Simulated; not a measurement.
Below: the magnon branches of NiCl2, space group R-3m.

Level of theory: PBEsol with U = 6 eV on Ni d; plane-wave spin-polarised DFT, collinear, default PAW files, exchange couplings from one run's states. Run with cutoff 420 eV, 5×10×10 k-mesh, Fermi-Dirac occupations, smearing width 0.05 eV, search for lower states off, 6×12×12 mesh for the sums, bands up to c48, starting moments 1.7 -1.7 0 0 0 0 μB. Functional: PBEsol with U = 6 eV on Ni d. The state is antiferromagnetic and need not be the lowest. Couplings at constrained moments. The cell is a database entry; whether it is the phase that this substance takes at low temperature was not checked, so the results belong to this structure alone. The program's own search for lower states was off in the run that this rests on.

The database entry behind the starting cell differs from later determinations by our own check (an axis about 1.8 % long against later determinations), so it need not match the best structure at ambient conditions.

Adiabatic magnons with no anisotropy gap and no damping. Magnon branches along the path, in meV:

| point | branch 1 | branch 2 |
| --- | --- | --- |
| Γ | 0.0 | 0.0 |
| 0.45 of the way | 1.2 | 1.2 |
| T | 1.8 | 1.8 |
| 0.45 of the way | 6.2 | 6.2 |
| H2 | 14.4 | 14.4 |
| 0.45 of the way | 14.4 | 14.4 |
| H0 | 14.4 | 14.4 |
| 0.45 of the way | 14.8 | 14.8 |
| L | 16.1 | 16.1 |
| 0.55 of the way | 5.1 | 5.1 |
| Γ | 0.0 | 0.0 |
| 0.55 of the way | 8.8 | 8.8 |
| S0 | 14.4 | 14.4 |

The magnon branches as a text plot (rows in meV; labels by their first letter):

```
   15.8 |                          ****
   15.1 |                        **
   14.4 |                ********      *                       **
   13.7 |               *                                     *
   13.1 |                                                   **
   12.4 |             **                *
   11.7 |
   11.1 |                                                  *
   10.4 |            *
    9.7 |                                *
    9.1 |                                                 *
    8.4 |           *
    7.7 |
    7.0 |                                 **
    6.4 |         **                                    **
    5.7 |
    5.0 |                                   *
    4.4 |        *                                     *
    3.7 |                                    *
    3.0 |       *                                    **
    2.3 |     **                              *
    1.7 |  ***                                 *    *
    1.0 | *                                     *  *
    0.3 |*                                       **
         Γ  T              H H       L            Γ             S
```

Question: Read off the main features.

Without anisotropy a common turn of all spins costs nothing, so the lowest branch starts at zero at Γ. It rises linearly in q, as in an antiferromagnet. On this path the spectrum ends at 16.1 meV (at L). No branch goes negative on this path.

Cost of the run (SCF, exchange couplings and bands, from a saved state, PBEsol+U, spin-polarised, NiCl2, 6 atoms, k-mesh 5×10×10, cutoff 420 eV): 26 min of wall time on 4 threads of Arm Neoverse V1, shared host. The earlier runs whose files it reads are not counted.

[Logs and program files are shortened in this print: banners, set-up blocks, solver, clock and traceback lines can be left out without a mark of their own.]

[Logs are printed without paths, hosts, clocks, repeated set-up lines and the standing remarks that a program may print on its own settings, such as how far it seeks lower states.]

[Hosts, paths, dates, database ids (printed as entryN), source tags and the programs' standing remarks are cut or masked in the printed files.]

[Where a cell is said to come from a database of computed structures, the database is the Materials Project.]
